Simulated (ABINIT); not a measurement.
# A GW chain in ABINIT: MgO (P6_3mc), part 3 of 3

How does a plane-wave GW calculation on MgO (P6_3mc) run from the first input to the gap?

ABINIT 10.8.3; LDA and many-body steps on it, plane waves. Known limits of the many-body steps: not at the basis limit; coarse k mesh.

So far. Step 4 (Empty states on the mesh, 3×3×4 mesh, 251 bands): On this mesh the gap is 3.379 eV. Step 5 (Screening, 3×3×4 mesh, 243 bands, screening to 244.9 eV): Local fields lower ε∞ by 8 %. On a Γ-centred mesh this coarse the value itself is usually too large, while a short band sum pulls it down.

## Step 6: Self-energy, 3×3×4 mesh, 243 bands, screening to 244.9 eV

The self-energy is evaluated for the states that the input lists, and the levels follow from it, in one-shot runs by the linearised quasiparticle equation.

This step: G0W0 on LDA, plane waves, norm-conserving pseudopotentials.

run.abi

```
acell 3*1.0 Angstrom
rprim 
  3.307786986490 0.000000000027 0.000000000000
  -1.653893493269 2.864627560595 0.000000000000
  0.000000000000 0.000000000000 4.982881670000
ntypat 2
znucl 12 8
natom 4
typat 1 1 2 2
xred 
  0.333333333333 0.666666666667 0.002159740000
  0.666666666667 0.333333333333 0.502159740000
  0.333333333333 0.666666666667 0.402440260000
  0.666666666667 0.333333333333 0.902440260000
pp_dirpath "pseudos"
pseudos "Mg.upf, O.upf"
ecut 38
ngkpt 3 3 4
nshiftk 1
shiftk 0 0 0
kptopt 1
chksymbreak 0
istwfk *1
occopt 1
irdwfk 1
optdriver 4
nband 243
gwcalctyp 0
ecutsigx 38
symsigma 1
nkptgw 2
kptgw 
  0.0000000000 0.0000000000 0.0000000000
  0.0000000000 0.0000000000 0.5000000000
bdgw 
  14 18
  13 18
ecuteps 9
irdscr 1
ppmodel 1
indata_prefix "in"
outdata_prefix "out"
tmpdata_prefix "tmp"
```

The run is started by

```console
$ OMP_NUM_THREADS=1 mpirun -n 8 abinit run.abi > log
```

Numbers of over 12 decimals in the logs are rounded to 6 here.

Log:

```text
.Version 10.8.3 of ABINIT. v10.8.2 released Aug 2026.

 Symmetries : space group P6_3 m c (#186); Bravais hP (primitive hexag.)
[... echo of the input left out ...]
== DATASET  1 ==================================================================
-   mpi_nproc: 8, omp_nthreads: 1 (-1 if OMP is not activated)

--- !DatasetInfo
iteration_state: {dtset: 1, }
dimensions: {natom: 4, nkpt: 9, mband: 243, nsppol: 1, nspinor: 1, nspden: 1, mpw: 3588, }
cutoff_energies: {ecut:  38.0, pawecutdg:  -1.0, }
electrons: {nelect:   3.20000000E+01, charge:   0.00000000E+00, occopt:   1.00000000E+00, tsmear:   1.00000000E-02, }

 SIGMA: Calculation of the GW corrections

 Based on a program developped by R.W. Godby, V. Olevano, G. Onida, and L. Reining.
 Incorporated in ABINIT by V. Olevano, G.-M. Rignanese, and M. Torrent.
.Using double precision arithmetic ; gwpc =  8

[... cell and pseudopotentials left out ...]
--------------------------------------------------------------------------------

 ==== K-mesh for the wavefunctions ====
 Number of points in the irreducible wedge :     9
[... list of points left out ...]
 Together with 12 symmetry operations and time-reversal symmetry
 yields    36 points in the full Brillouin Zone.

 ==== Q-mesh for screening function ====
 Number of points in the irreducible wedge :     9
[... list of points left out ...]
 Together with 12 symmetry operations and time-reversal symmetry
 yields    36 points in the full Brillouin Zone.

 vcoul_init : cutoff-mode = AUXILIARY_FUNCTION
 q-points for optical limit:   1
     1)      0.000010    0.000020    0.000030
 setmesh: FFT mesh size selected  =    32x   32x   54
          total number of points  =        55296

 Number of electrons calculated from density =   32.0000; Expected =   32.0000
 average of density, n =  0.100431
 r_s =    1.3346
 omega_plasma =   30.5696 [eV]

 === KS Band Gaps ===
  >>>> For spin  1
   Minimum direct gap =   3.3793 [eV], located at k-point      :   0.0000  0.0000  0.0000
   Fundamental gap    =   3.3793 [eV], Top of valence bands at :   0.0000  0.0000  0.0000
                                       Bottom of conduction at :   0.0000  0.0000  0.0000
 SIGMA fundamental parameters:
 PLASMON POLE MODEL  1
 number of plane-waves for SigmaX                 3549
 number of plane-waves for SigmaC and W            439
 number of plane-waves for wavefunctions          3549
 number of bands                                   243
 number of independent spin polarizations            1
 number of spinorial components                      1
 number of k-points in IBZ                           9
 number of q-points in IBZ                           9
 number of symmetry operations                      12
 number of k-points in BZ                           36
 number of q-points in BZ                           36
 number of frequencies for dSigma/dE                 9
 frequency step for dSigma/dE [eV]                0.25
 number of omega for Sigma on real axis              0
 max omega for Sigma on real axis  [eV]           0.00
 zcut for avoiding poles [eV]                     0.10

 EPSILON^-1 parameters (SCR file):
 dimension of the eps^-1 matrix on file            439
 dimension of the eps^-1 matrix used               439
 number of plane-waves for wavefunctions          3549
 number of bands                                   243
 number of q-points in IBZ                           9
 number of frequencies                               2
 number of real frequencies                          1
 number of imag frequencies                          1

 matrix elements of self-energy operator (all in [eV])

 Perturbative Calculation

--- !SelfEnergy_ee
iteration_state: {dtset: 1, }
kpoint     : [   0.000,    0.000,    0.000, ]
spin       : 1
KS_gap     :    3.379
QP_gap     :    5.668
Delta_QP_KS:    2.288
data: !SigmaeeData |
     Band     E0 <VxcDFT>   SigX SigC(E0)      Z dSigC/dE  Sig(E)    E-E0       E
       14   1.542 -19.106 -24.535   3.807   0.790  -0.266 -20.388  -1.282   0.260
       15   1.542 -19.106 -24.535   3.807   0.790  -0.266 -20.388  -1.282   0.260
       16   1.988 -19.452 -24.498   3.595   0.792  -0.263 -20.601  -1.149   0.839
       17   5.367 -11.255  -6.887  -3.036   0.855  -0.169 -10.116   1.139   6.507
       18  10.323 -11.129  -5.519  -3.823   0.855  -0.169  -9.601   1.528  11.851

--- !SelfEnergy_ee
iteration_state: {dtset: 1, }
kpoint     : [   0.000,    0.000,    0.500, ]
spin       : 1
KS_gap     :    6.495
QP_gap     :    9.172
Delta_QP_KS:    2.677
data: !SigmaeeData |
     Band     E0 <VxcDFT>   SigX SigC(E0)      Z dSigC/dE  Sig(E)    E-E0       E
       13   1.365 -18.976 -24.465   3.837   0.790  -0.267 -20.280  -1.304   0.061
       14   1.365 -18.976 -24.465   3.837   0.790  -0.267 -20.280  -1.304   0.061
       15   1.365 -18.976 -24.465   3.837   0.790  -0.267 -20.280  -1.304   0.061
       16   1.365 -18.976 -24.465   3.837   0.790  -0.267 -20.280  -1.304   0.061
       17   7.860 -13.022  -8.208  -3.180   0.841  -0.190 -11.648   1.373   9.233
       18   7.860 -13.022  -8.208  -3.180   0.841  -0.190 -11.648   1.373   9.233

== END DATASET(S) ==============================================================
================================================================================

 -outvars: echo values of variables after computation  --------
           etotal      0.0000000000E+00
            nband         243
             nkpt           9
          spgroup         186
 [... the other variables as echoed above ...]

 Calculation completed.
```

Wall time 24 s (8 MPI ranks of Arm Neoverse V2, shared host); peak memory 2.3 GiB; 3.2 min of CPU time.

Numbers from this step:

* G0W0 gap on the points computed: 5.668 eV
* starting gap on the mesh: 3.379 eV
* k of the valence top: 0, 0, 0
* k of the conduction bottom: 0, 0, 0
* Z at the valence top: 0.792
* Z at the conduction bottom: 0.855
* least direct G0W0 gap on the computed points: 5.668 eV

The gap on the mesh goes from 3.38 eV to 5.67 eV, a correction of +2.29 eV.

Limits: finite bands, cutoff and mesh; coarse k mesh. v1 is the top filled band, c1 the lowest empty one. The levels before and after the correction (eV, zero at the valence-band top of each column):

```csv
,conduction bottom,valence top
Kohn-Sham,3.38,0.00
G0W0,5.67,0.00
```

```csv
,level,energy (eV)
Kohn-Sham,Γ v3-v2,-0.446
Kohn-Sham,Γ v1,0.000
Kohn-Sham,Γ c1,3.379
Kohn-Sham,Γ c2,8.335
G0W0,Γ v3-v2,-0.579
G0W0,Γ v1,0.000
G0W0,Γ c1,5.668
G0W0,Γ c2,11.012
```

## Step 7: Where the time went

Times are wall times on 8 MPI ranks of Arm Neoverse V2, shared host, good to a factor of about two.

```csv
step,time,share,memory (GiB)
ground state,8.1 s,6 %,0.57
bands along the symmetry lines,9.4 s,7 %,0.59
empty states on the mesh,52 s,36 %,5.9
screening,51 s,35 %,2.0
self-energy,24 s,17 %,2.3
```

## Step 8: Results

- LDA gap: 3.38 eV, direct
- G0W0 gap on the mesh: 5.67 eV
- GW settings: 3×3×4 mesh, 243 bands, screening to 244.9 eV, Godby-Needs plasmon pole
- known limits: not at the basis limit; coarse k mesh

G0W0 moves the gap on the mesh from 3.38 eV to 5.67 eV (+2.29 eV), with Z of 0.79 and 0.85 at the edges. Local fields lower the RPA ε∞ on this mesh from 3.34 to 3.08; a Γ-centred mesh this coarse tends to raise both, most where the direct gap is narrow, while a short band sum lowers them. Only 2 of the mesh's irreducible points were corrected, so a valley elsewhere could overtake. Bands and cutoff are finite, so the gap is not at the basis limit. The miss can reach some tenths of an eV and take either sign; the mesh is an error of its own. In the G0W0 run levels were corrected at 2 k points alone, so a gap called «on the mesh» is the least over those, and an edge elsewhere would be missed. The 3×3×4 mesh is coarse for this cell, which bears on the long-range parts of exchange and screening.

[Paths, hosts, dates, memory and timing lines, banners, echoed tables and standing remarks are left out of the program output.]

[Logs are printed without paths, hosts, clocks, repeated set-up lines and the standing remarks that a program may print on its own settings, such as how far it seeks lower states.]

[Runs of the session that timed out or met a known fault of the program may be left out.]

[Hosts, paths, dates, database ids (printed as entryN), source tags and the programs' standing remarks are cut or masked in the printed files.]

[G0W0 gaps are taken among the corrected bands and points alone; a level outside them can change the order at an edge.]

[Where the unnamed code stands beside ABINIT at settings called matched, ABINIT's density can come from a denser mesh and the files from another edition; pairs whose starting gaps differed by over 0.03 eV were left out, so agreement reads better than it is.]
